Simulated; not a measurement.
### ZrO2 (P2_1/c): band gap by G0W0 on HSE06

The structure is monoclinic, space group P2_1/c (No. 14). The conventional cell has a = 5.146 Å, b = 5.208 Å, c = 5.315 Å, α = 90.00°, β = 99.25°, γ = 90.00°. Nearest to Zr lie 7 O at 2.05 to 2.27 Å. O has 3 Zr at 2.05 to 2.16 Å nearest. Nearest to O lie 4 Zr at 2.15 to 2.27 Å. Farther neighbours and most contacts between anions are not listed.

```yaml
method: G0W0 on HSE06, plane waves, PAW; PAW set soft_1 (and 1 further level or step)
program: unnamed code
settings_of_one_run: cutoff 420 eV, 4×4×4 k-mesh, PAW set soft 1, empty bands 358, screening cutoff 108 eV, screening contour deformation, QP bands (v4, c4)
cost: 2 runs, 4.1 min in all on 1 × NVIDIA H100 80GB HBM3 (shared by 6 runs) with 3 threads of AMD EPYC 7R13 (Zen 3), shared host (the runs of this entry)
notes: In doubt: masses and optical values from hybrid runs of this build are listed as unsure (in some of the runs), which bears on the screening that GW takes from such a start. The cell and positions come from the Crystallography Open Database and are kept as given unless a step says otherwise. Limits: no spin-orbit coupling. The differences hold parts that these runs do not separate: finite bands, cutoffs and mesh, points of the zone that were not corrected, the start of G0W0, spin-orbit coupling missing from it, static nuclei, no electron-hole attraction, and what each experiment reads as the gap. How much each gives is not known from the steps shown.
hse06_gap_over_mesh_and_listed_points: 5.261 eV, from k = Γ to k = (-0.500, 0.000, 0.000)
g0w0_hse06_gap_over_23_of_30_irreducible_mesh_points: 5.704 eV, from k = Γ to k = (-0.500, 0.000, 0.000)
gw_settings: 4×4×4 mesh, 358 empty bands, screening to 108 eV, PAW set soft_1 files
known_limits: finite bands, screening cutoff and k mesh; no spin-orbit coupling in G0W0
```

Over 23 of 30 irreducible mesh points the G0W0 gap is 5.704 eV, from k = Γ to k = (-0.500, 0.000, 0.000). The HSE06 gap of this run on the mesh is 5.261 eV. The two states that bound the G0W0 gap lie that far apart at the start, so the correction of the gap is 5.704 − 5.261 = +0.443 eV. The valence state moves by 9.668 − 9.433 = +0.235 eV and the conduction state by 15.372 − 14.694 = +0.678 eV, on the run's own scale; how far single levels stand from their limit in bands is not shown.

[Paths, hosts, dates, memory and timing lines, banners, echoed tables and standing remarks are left out of the program output.]

[Logs are printed without paths, hosts, clocks, repeated set-up lines and the standing remarks that a program may print on its own settings, such as how far it seeks lower states.]

[Runs of the session that timed out or met a known fault of the program may be left out.]

[Cells called generated may have been cut or substituted from an entry of the Crystallography Open Database or the Materials Project.]

[Hosts, paths, dates, database ids (printed as entryN), source tags and the programs' standing remarks are cut or masked in the printed files.]
